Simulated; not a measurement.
# Angle-resolved view of monolayer LaTe2, part 2 of 3

How far below the vacuum do the levels of monolayer LaTe2 lie, and where along the normal do they sit?

DFT, PBEsol+U, plane-wave PAW, default files, scalar-relativistic (the session's first sound run).

So far, work function, upper face (eV): step 3 (relaxing the atoms) 4.70.

**4. Layer-resolved bands, DOS and potential (continued)**

A(k,E), total over k along the path and E. Zero: Fermi level.

Ten even steps from '_' (0.0 eV⁻¹) to '@' (6.5 eV⁻¹), each cell a mean:
```
--::::++##**++++**%%%%**==**%%##++==----==++****##**==::::--
@@@@##****%%@@%%**==--++##**++====++++##@@@@@@@@##++++##@@@@
**++****++++********%%@@@@%%++--::::**##++====++++++++==++**
__::::..--====++========--==++**##%%++--::::::::..__..==..__
____....______::====::::--::..::::..______________..--______
______..__________..--++==++**--__________________--..______
________..__________::..::....==::______________--..________
________..::....__::____________--==::::--======::__________
....----::--::::----==++**++==----==++--::..::========--....
====::::::--++++##%%@@%%##%%@@%%++----==::::==..____..::--==
::::::--==++**%%**++----------++##%%**++####**++--::::::::::
%%%%%%##********==--::::::::::::..::==##%%%%++**##%%%%@@@@%%
++++==----------::____________..::::::--==++..____..::==++++
____..::::::..__..::____________..==**--....==--====--..____
________..--::::::--==--::::--====--::--====++**::__________
______....______..::--==++++==--::....________..==..________
____....____..::::..______________________________----______
--==--::::::..______________________________________::====--
....____________________________________________________....
____________________________________________________________
____________________________________________________________
____________________________________________________________
```
Columns: k along the path (Å⁻¹) from 0 to 2.35; rows upwards: E (eV) from -7.7 to 3.12.

A(k,E), top over k along the path and E. Zero: Fermi level.

Ten even steps from '0' (0.01 eV⁻¹) to '9' (2.94 eV⁻¹), each cell a mean:
```
322576556776357754334566764123
886667875434554444579999755788
334555554577774212575444555333
001112344333334567522221100100
000000013311111221000000001000
000000000133234100000000010000
000000000011210110000000100000
000011110000000012223333100000
113322112335753323322112444311
442223456898789853221121001244
322345566533333577544454322223
998765543221112112355445678999
222222211000000011011200012222
000111000000000001210011332000
000001111111111111123333100000
000000000001111100000000000000
000000000000000000000000000000
000000000000000000000000000000
000000000000000000000000000000
000000000000000000000000000000
000000000000000000000000000000
000000000000000000000000000000
```
Columns: k along the path (Å⁻¹) from 0 to 2.35; rows upwards: E (eV) from -7.7 to 3.12.

A(k,E), middle over k along the path and E. Zero: Fermi level.

Values in eV⁻¹, 12 rows by 16 columns, each cell a mean:
```
0.54 0.38 0.55 0.67 0.55 0.72 0.78 0.84 0.54 0.41 0.38 0.48 0.56 0.49 0.37 0.53
1.35 1.06 0.93 0.77 0.87 1.08 1.31 1.08 0.61 0.52 0.53 0.47 0.41 0.39 0.94 1.36
0.08 0.58 0.14 0.39 0.63 0.72 1.12 0.88 0.30 0.12 0.06 0.05 0.05 0.56 0.77 0.07
0.03 0.10 0.49 0.06 0.08 0.58 0.26 0.60 1.22 0.21 0.07 0.07 0.39 0.93 0.05 0.03
0.08 0.15 0.48 0.43 0.57 0.46 0.28 0.29 0.49 1.42 0.54 0.39 1.14 0.27 0.15 0.09
0.14 0.10 0.19 0.82 0.74 0.29 0.25 0.27 0.42 0.64 1.37 1.48 0.61 0.14 0.09 0.14
0.95 0.72 0.65 1.11 1.03 0.42 0.39 0.40 0.37 0.46 1.71 1.97 0.57 0.48 0.66 0.94
0.26 0.48 0.81 0.76 0.62 0.82 0.30 0.43 1.12 1.74 1.07 0.97 1.53 0.75 0.55 0.25
0.07 0.33 0.61 0.27 0.90 1.44 1.99 1.87 1.15 0.49 0.29 0.20 0.71 1.31 0.17 0.07
1.61 1.41 0.84 0.75 0.27 0.08 0.08 0.07 0.05 0.04 0.03 0.03 0.04 0.45 1.59 1.61
0.19 0.10 0.06 0.03 0.02 0.02 0.02 0.02 0.02 0.01 0.01 0.01 0.02 0.03 0.08 0.18
0.03 0.02 0.02 0.01 0.01 0.01 0.01 0.01 0.01 0.01 0.01 0.01 0.01 0.01 0.02 0.03
```
Columns: k along the path (Å⁻¹) from 0 to 2.35; rows upwards: E (eV) from -7.7 to 3.12.

Peaks of A(k,E) at the labelled points: for each region the eleven nearest the zero at most, each over 6 % of that point's highest, and the highest may be left out; weight and spread sum the levels within three half widths or 0.3 eV, so near peaks share levels. Peaks of the spectral function, the first 40 of 76 rows:

| point | weight on | E (eV) | A (1/eV) | weight near the peak | rms spread of levels (eV) |
| --- | --- | --- | --- | --- | --- |
| M | total | -5.72 | 6.382 | 2 | 0 |
| M | total | -3.06 | 6.644 | 2 | 0 |
| M | total | -2.4 | 12.91 | 4 | 0.005 |
| M | total | -1.42 | 6.49 | 2 | 0 |
| M | total | 1.92 | 6.931 | 2 | 0 |
| M | total | 2.34 | 7.559 | 4 | 0.139 |
| M | total | 2.6 | 7.519 | 4 | 0.139 |
| M | top | -5.72 | 0.401 | 0.123 | 0 |
| M | top | -3.06 | 1.539 | 0.438 | 0 |
| M | top | -2.4 | 6.342 | 1.978 | 0.005 |
| M | top | -1.42 | 2.989 | 0.922 | 0 |
| M | top | 1.92 | 1.491 | 0.392 | 0 |
| M | top | 2.34 | 3.013 | 1.703 | 0.138 |
| M | top | 2.6 | 3.32 | 1.703 | 0.138 |
| M | middle | -5.72 | 5.578 | 1.754 | 0 |
| M | middle | -3.06 | 3.557 | 1.122 | 0 |
| M | middle | -1.42 | 0.511 | 0.155 | 0 |
| M | middle | 1.92 | 3.946 | 1.215 | 0 |
| M | middle | 2.32 | 1.55 | 0.592 | 0.131 |
| M | middle | 2.6 | 0.875 | 0.592 | 0.131 |
| Γ | total | -4.26 | 4.542 | 3 | 0.096 |
| Γ | total | -2.46 | 3.469 | 1 | 0 |
| Γ | total | -2 | 3.658 | 1 | 0 |
| Γ | total | -1.3 | 13.38 | 5 | 0.047 |
| Γ | total | 0.12 | 3.538 | 1 | 0 |
| Γ | total | 0.7 | 6.66 | 2 | 0 |
| Γ | total | 1.74 | 8.52 | 4 | 0.114 |
| Γ | total | 1.96 | 5.799 | 4 | 0.114 |
| Γ | total | 2.26 | 8.189 | 4 | 0.157 |
| Γ | total | 2.78 | 3.922 | 1 | 0 |
| Γ | top | -4.24 | 0.911 | 0.376 | 0.095 |
| Γ | top | -2.46 | 1.074 | 0.298 | 0 |
| Γ | top | -1.98 | 1.716 | 0.48 | 0 |
| Γ | top | -1.3 | 6.154 | 2.32 | 0.047 |
| Γ | top | 0.12 | 1.628 | 0.478 | 0 |
| Γ | top | 0.7 | 1.392 | 0.398 | 0 |
| Γ | top | 1.76 | 3.2 | 1.566 | 0.114 |
| Γ | top | 2.26 | 2.51 | 1.354 | 0.169 |
| Γ | top | 2.78 | 1.69 | 0.445 | 0 |
| Γ | middle | -4.44 | 5.884 | 2.245 | 0.084 |

The DOS has structure finer than the step of the table below, so its rows give means over 1 eV, whole bins alone (the curve runs from -19.3 to 2.92 eV). Peaks (eV: height): total -17.3: 38.6, -10.2: 14.1, -2.4: 15.0, 2.3: 12.6; Te 5p -4.3: 4.16, -3.3: 3.53, -2.4: 11.0, -1.4: 5.46; Te 5s -11.5: 2.63, -10.8: 2.46, -10.2: 12.2; La 5d -10.2: 1.13, -2.4: 3.20, 1.7: 7.31, 2.3: 8.99; La 6s -10.3: 0.506, -4.1: 0.518, -2.4: 0.317, 2.3: 0.541.

* holds the states left over by the projection beside any projected weight of its own. The DOS by E, zero at the Fermi level; means over each step; 7 of 8 lines; values in states/eV/cell:

```
E (eV)    total   Te 5p    Te 5s    La 5d    La 6s   La 6p*    La 4f
   -18    0.599  0.0108   0.0131   9.9e-4  0.00154        0   1.1e-5
   -17     11.4   0.216   0.0961   0.0168   0.0192        0   2.9e-4
   -16        0       0        0        0        0        0        0
   -15        0       0        0        0        0        0        0
   -14        0       0        0        0        0        0        0
   -13    0.424  0.0123    0.309  0.00938   0.0726   0.0209   6.9e-5
   -12     1.42  0.0927     1.09   0.0817   0.0984   0.0525  0.00136
   -11     1.76  0.0921     1.46    0.133   0.0348   0.0335  0.00361
   -10     4.39  0.0409     3.77    0.323    0.178   0.0637  0.00857
    -9  0.00789       0  0.00741   4.3e-4        0   9.2e-6   3.4e-5
    -8        0       0        0        0        0        0        0
    -7        0       0        0        0        0        0        0
    -6    0.261   0.225  0.00345   0.0200  0.00832  0.00388   7.6e-4
    -5     1.31    1.10   0.0318    0.134   0.0231   0.0175  0.00474
    -4     3.46    2.63   0.0897    0.416    0.255   0.0518   0.0107
    -3     3.97    2.90   0.0793    0.772    0.129   0.0780   0.0160
    -2     7.84    5.74   0.0870     1.72    0.110    0.130   0.0553
    -1     4.62    3.80   0.0712    0.580   0.0386   0.0733   0.0636
     0     1.16   0.835   0.0388    0.216   0.0144   0.0309   0.0203
     1     2.17   0.888   0.0605     1.06   0.0266   0.0860   0.0506
     2     8.99    1.30    0.288     6.35    0.227    0.542    0.280
```

Sums over each group's atoms; a table of it gives point samples, which can step over narrow peaks. The DOS of the group by E, zero at the Fermi level; 7 of 14 lines; values in states/eV:

| E (eV) | layer 3: Te 5p | layer 1: Te 5p | other layers: Te 5p | layer 3: Te 5s | layer 2: La 5d | other layers: La 5d | layer 1: Te 5s |
| --- | --- | --- | --- | --- | --- | --- | --- |
| -18 | 0 | 0 | 0 | 5.0e-6 | 0 | 0 | 0 |
| -17 | 0.0268 | 0.0181 | 0.0181 | 0.00334 | 0.00251 | 0.00251 | 0.00258 |
| -16 | 0 | 0 | 0 | 0 | 0 | 0 | 0 |
| -15 | 0 | 0 | 0 | 0 | 0 | 0 | 0 |
| -14 | 0 | 0 | 0 | 0 | 0 | 0 | 0 |
| -13 | 0.00125 | 5.1e-4 | 5.1e-4 | 0.0972 | 9.0e-4 | 9.0e-4 | 6.6e-4 |
| -12 | 0.0641 | 0.00195 | 0.00195 | 0.849 | 0.0306 | 0.0306 | 0.00290 |
| -11 | 0.0543 | 6.6e-4 | 6.6e-4 | 0.987 | 0.0468 | 0.0468 | 1.4e-4 |
| -10 | 0.0551 | 0.00191 | 0.00191 | 0.806 | 0.187 | 0.187 | 2.02 |
| -9 | 0 | 0 | 0 | 0 | 0 | 0 | 0 |
| -8 | 0 | 0 | 0 | 0 | 0 | 0 | 0 |
| -7 | 0 | 0 | 0 | 0 | 0 | 0 | 0 |
| -6 | 0.0303 | 3.3e-4 | 3.3e-4 | 0 | 0.00108 | 0.00108 | 2.9e-4 |
| -5 | 1.19 | 0.0203 | 0.0203 | 0.0191 | 0.0886 | 0.0886 | 0.00151 |
| -4 | 2.31 | 0.356 | 0.356 | 0.0282 | 0.216 | 0.216 | 0.0331 |
| -3 | 2.42 | 0.230 | 0.230 | 0.0947 | 0.321 | 0.321 | 0.00793 |
| -2 | 0.652 | 1.76 | 1.76 | 0.0349 | 0.773 | 0.773 | 0.00971 |
| -1 | 1.34 | 1.52 | 1.52 | 0.0767 | 0.405 | 0.405 | 0.00932 |
| 0 | 0.973 | 0.0676 | 0.0676 | 0.0524 | 0.153 | 0.153 | 0.00201 |
| 1 | 0.720 | 0.0885 | 0.0885 | 0.0332 | 0.330 | 0.330 | 8.6e-4 |
| 2 | 0.785 | 0.179 | 0.179 | 0.132 | 2.67 | 2.67 | 0.0424 |

Simulated valence spectra by photon energy, shown to 13 eV, since a deeper line would dwarf them at some energies; the 100 % can be that line's tail at the edge; this run's widths, added to any smearing of the DOS itself: Gaussian 0.1 eV, Lorentzian 0.1 eV plus 0.03 an eV of depth. Intensity against binding energy, zero at the Fermi level; values in % of the maximum within 13 eV:

| binding energy (eV) | 21.2 eV | 40.8 eV | 1486.7 eV | 5950 eV |
| --- | --- | --- | --- | --- |
| -1.0 | 0.582 | 0.634 | 0.750 | 0.639 |
| -0.5 | 0.980 | 1.00 | 1.19 | 0.997 |
| 0.0 | 6.13 | 5.30 | 7.15 | 5.87 |
| 0.5 | 19.1 | 17.0 | 21.5 | 17.6 |
| 1.0 | 44.8 | 42.4 | 47.7 | 38.1 |
| 1.5 | 46.2 | 45.2 | 48.5 | 38.3 |
| 2.0 | 60.2 | 62.1 | 59.6 | 44.4 |
| 2.5 | 75.7 | 75.0 | 76.3 | 58.2 |
| 3.0 | 31.5 | 26.7 | 34.7 | 27.8 |
| 3.5 | 24.0 | 20.0 | 27.0 | 22.1 |
| 4.0 | 26.8 | 20.7 | 31.7 | 27.0 |
| 4.5 | 16.3 | 12.0 | 19.8 | 17.0 |
| 5.0 | 12.1 | 8.51 | 14.5 | 12.3 |
| 5.5 | 8.64 | 5.81 | 10.8 | 9.44 |
| 6.0 | 1.88 | 1.58 | 2.74 | 2.51 |
| 6.5 | 0.736 | 0.885 | 1.46 | 1.46 |
| 7.0 | 0.479 | 0.759 | 1.30 | 1.39 |
| 7.5 | 0.368 | 0.751 | 1.38 | 1.56 |
| 8.0 | 0.321 | 0.826 | 1.67 | 1.98 |
| 8.5 | 0.326 | 1.02 | 2.32 | 2.87 |
| 9.0 | 0.426 | 1.52 | 3.99 | 5.09 |
| 9.5 | 0.950 | 3.49 | 10.8 | 14.2 |
| 10.0 | 4.76 | 17.4 | 55.6 | 73.7 |
| 10.5 | 3.74 | 13.1 | 42.6 | 56.4 |
| 11.0 | 1.87 | 6.43 | 23.6 | 31.4 |
| 11.5 | - | 6.43 | 24.9 | 33.2 |
| 12.0 | - | 4.42 | 16.7 | 22.2 |
| 12.5 | - | 3.52 | 12.9 | 17.2 |

Maxima picked by a test of local sharpness, so broad peaks and shoulders can be missing; peaks within 0.45 eV of a curve's cut are left out. Valence peaks, by row, the first 40 of 43 rows:

```csv
photon energy (eV),binding energy (eV),height (% of the maximum within 13 eV),main shell,its share (%)
21.2,10.2,6.611,La 5d,82.03
21.2,5.35,10.26,Te 5p,84.45
21.2,4.9,13.61,Te 5p,80.16
21.2,4.2,30.38,Te 5p,79.56
21.2,3.25,32.21,Te 5p,73.36
21.2,3.1,31.92,Te 5p,73.18
21.2,2.35,100,Te 5p,68.88
21.2,1.35,50.82,Te 5p,79.94
21.2,1.05,46.97,Te 5p,78.38
21.2,0.1,8.027,Te 5p,78.03
40.8,17.3,256.3,La 5p,99.32
40.8,11.4,6.584,La 5d,41.46
40.8,10.2,24,Te 5s,60.65
40.8,4.9,9.605,Te 5p,54.03
40.8,4.15,22.79,Te 5p,56.07
40.8,3.25,26.8,Te 5p,50.3
40.8,2.35,100,Te 5p,52.69
40.8,1.35,48.79,Te 5p,65.09
40.8,0.1,6.664,Te 5p,52.3
1487,17.3,259.1,La 5p,98.53
1487,11.45,25.46,Te 5s,86.85
1487,10.2,75.51,Te 5s,92.4
1487,5.35,12.83,Te 5p,83.03
1487,4.9,16.22,Te 5p,82.54
1487,4.2,36.34,Te 5p,80.27
1487,3.25,35.99,Te 5p,77.92
1487,3.1,35.79,Te 5p,77.81
1487,2.35,100,Te 5p,76.15
1487,1.35,54.02,Te 5p,82.6
1487,1.05,49.92,Te 5p,81.86
1487,0.1,9.509,Te 5p,78.57
5950,17.3,257,La 5p,98.4
5950,11.45,33.97,Te 5s,92.97
5950,10.2,100,Te 5s,96.78
5950,5.35,11.22,Te 5p,84.5
5950,4.9,13.73,Te 5p,86.76
5950,4.2,31.1,Te 5p,83.13
5950,3.25,29.34,Te 5p,84.38
5950,2.35,75.62,Te 5p,87.3
5950,1.8,42.49,Te 5p,87.13
```

The planar mean, electrostatic potential oscillates, so the rows of the table below give means over windows of 0.5 Å about each position, cut where the curve ends. Its maxima inside the range that stand out by 2 % of the span (Å: eV): 9.52: -0.151, 10.82: -0.433, 12.12: -0.151. Its minima: 8.22: -9.13, 10.24: -4.47, 11.40: -4.47, 13.42: -9.13.

From the Fermi level. The planar mean, electrostatic potential by z; means over each step:

| z (Å) | planar mean, electrostatic potential (eV) |
| --- | --- |
| 0.0 | 4.70 |
| 0.5 | 4.70 |
| 1.0 | 4.70 |
| 1.5 | 4.70 |
| 2.0 | 4.70 |
| 2.5 | 4.70 |
| 3.0 | 4.70 |
| 3.5 | 4.70 |
| 4.0 | 4.69 |
| 4.5 | 4.68 |
| 5.0 | 4.64 |
| 5.5 | 4.48 |
| 6.0 | 3.86 |
| 6.5 | 1.69 |
| 7.0 | -0.937 |
| 7.5 | -2.63 |
| 8.0 | -7.97 |
| 8.5 | -7.58 |
| 9.0 | -3.99 |
| 9.5 | -0.593 |
| 10.0 | -2.91 |
| 10.5 | -2.62 |
| 11.0 | -1.65 |
| 11.5 | -3.68 |
| 12.0 | -0.687 |
| 12.5 | -2.71 |
| 13.0 | -6.70 |
| 13.5 | -8.61 |
| 14.0 | -4.10 |
| 14.5 | -1.16 |
| 15.0 | 0.718 |
| 15.5 | 3.48 |
| 16.0 | 4.37 |
| 16.5 | 4.61 |
| 17.0 | 4.68 |
| 17.5 | 4.69 |
| 18.0 | 4.70 |
| 18.5 | 4.70 |
| 19.0 | 4.70 |
| 19.5 | 4.70 |
| 20.0 | 4.70 |
| 20.5 | 4.70 |
| 21.0 | 4.70 |

Table of broadened DOS, unweighted empty DOS by E, zero at the Fermi level; read off at these points:

```csv
E (eV),"broadened DOS, unweighted empty DOS (states/eV/cell)"
-0.93,2.0e-5
-0.82,1.4e-4
-0.72,8.1e-4
-0.62,0.00382
-0.53,0.0148
-0.33,0.124
-0.23,0.267
-0.12,0.475
-0.03,0.708
0.07,0.897
0.17,1.01
0.28,1.08
0.38,1.18
0.47,1.33
0.57,1.49
0.78,1.66
0.88,1.76
0.97,1.95
1.07,2.24
1.18,2.63
1.27,3.19
1.38,4.02
1.48,5.11
1.57,6.25
1.68,7.18
1.88,8.13
1.98,8.50
2.08,8.97
2.17,9.43
2.27,9.62
```

The spectra weight each projected shell by its atomic cross section (Dirac–Hartree–Slater) and angular factor, for linear light with the analyser at 10° from the polarisation. Broadening, on top of any smearing of the DOS itself: a Gaussian of 0.1 eV and a Lorentzian of 0.1 eV plus 0.03 times the binding energy (full widths), Fermi edge at 300 K. Each atom is damped by exp[−depth/(λ cos θ)], θ = 60° from the normal, λ from the universal curve. Curves are cut 10 eV under the photon energy, above any shell that the free atom's threshold puts out of reach, or at the lower edge of the window: 11.2 eV at 21.2 eV, 19.3 eV at 40.8 eV, 19.3 eV at 1486.7 eV and 19.3 eV at 5950 eV. A star in tables and legends marks shells that hold the states left over by the projection (0.4 % of the filled ones), a stand-in for orbitals that the files don't project on. Dipole terms alone, which is rough above 3 keV; no background, satellites or final-state effects.

How the area divides among the shells (%):

| shell | 21.2 eV | 40.8 eV | 1486.7 eV | 5950 eV |
| --- | --- | --- | --- | --- |
| Te 5s | 0.3 | 3.4 | 17.2 | 24.6 |
| Te 5p | 72.5 | 20.8 | 28.3 | 25.2 |
| La 5p | 0.0 | 57.7 | 47.3 | 47.6 |
| La 5d | 26.8 | 16.8 | 6.3 | 1.9 |

Cross sections used, in Mb an electron:

```
shell  21.2 eV  40.8 eV  1486.7 eV  5950 eV
Te 5s    0.034    0.053     8.4e-4   6.2e-5
Te 5p      1.4     0.15     6.2e-4   3.1e-5
La 5p        -     0.55     0.0016   8.5e-5
La 5d      3.4     0.48     6.5e-4   1.2e-5
```

Regions along c: top from 12.0 to 18.1 Å, middle from 9.6 to 12.0 Å.

States with weight above 0.08 nearest the zero at M of the zone, within the window kept, -5.7 to 3.2 eV (levels that the program groups as degenerate share a row):

```csv
E (eV),"weight, total","weight, top","weight, middle"
-5.71,2.00,0.12,1.75
-3.07,2.00,0.44,1.12
-2.40,2.00,1.00,0.01
-2.39,2.00,0.98,0.04
-1.43,2.00,0.92,0.15
1.91,2.00,0.39,1.22
2.33,2.00,0.80,0.39
2.60,2.00,0.90,0.20
```

States with weight above 0.08 nearest the zero at Γ of the zone, within the window kept, -5.7 to 3.2 eV (levels that the program groups as degenerate share a row):

```
E (eV)  weight, total  weight, top  weight, middle
 -1.99           1.00         0.48            0.04
 -1.33           1.00         0.38            0.24
 -1.33           2.00         0.95            0.10
 -1.23           2.00         0.99            0.01
  0.12           1.00         0.48            0.04
  0.70           2.00         0.40            1.20
  1.68           1.00         0.46            0.07
  1.74           1.00         0.24            0.52
  1.81           1.00         0.49            0.03
  1.98           1.00         0.38            0.24
```

States with weight above 0.08 nearest the zero at X of the zone, within the window kept, -5.7 to 3.2 eV (levels that the program groups as degenerate share a row):

```csv
E (eV),"weight, total","weight, top","weight, middle"
-4.04,2.00,0.72,0.56
-2.92,2.00,0.35,1.29
-2.53,2.00,0.63,0.73
-2.31,2.00,0.30,1.39
-1.90,2.00,0.78,0.44
-0.72,2.00,0.84,0.32
1.72,2.00,0.84,0.31
2.28,2.00,0.83,0.33
2.48,2.00,0.94,0.12
2.83,2.00,0.91,0.17
```

The largest force component on a free atom is 0.125 eV/Å. The relaxation held a dispersion term that this run leaves out, so the two needn't agree; the term doesn't enter the levels. At the Fermi level the DOS is 1.67 states/eV a cell, and on the broadened curves Te 5p holds 70 % of the total there.

Cost of the run (SCF, states at listed k-points, fields at the nuclei and DOS, PBEsol+U, LaTe2, 6 atoms, k-mesh 6×6×1, cutoff 420 eV): 25 s of wall time on 4 threads of Arm Neoverse V1, shared host.

(Continued in part 3 of 3.)

[Logs are printed without paths, hosts, clocks, repeated set-up lines and the standing remarks that a program may print on its own settings, such as how far it seeks lower states.]

[Hosts, paths, dates, database ids (printed as entryN), source tags and the programs' standing remarks are cut or masked in the printed files.]

[Maps of the electrostatic potential energy from the program leave out the sawtooth potential of an applied field or a dipole correction, so their vacuum need not be flat; work functions include it.]
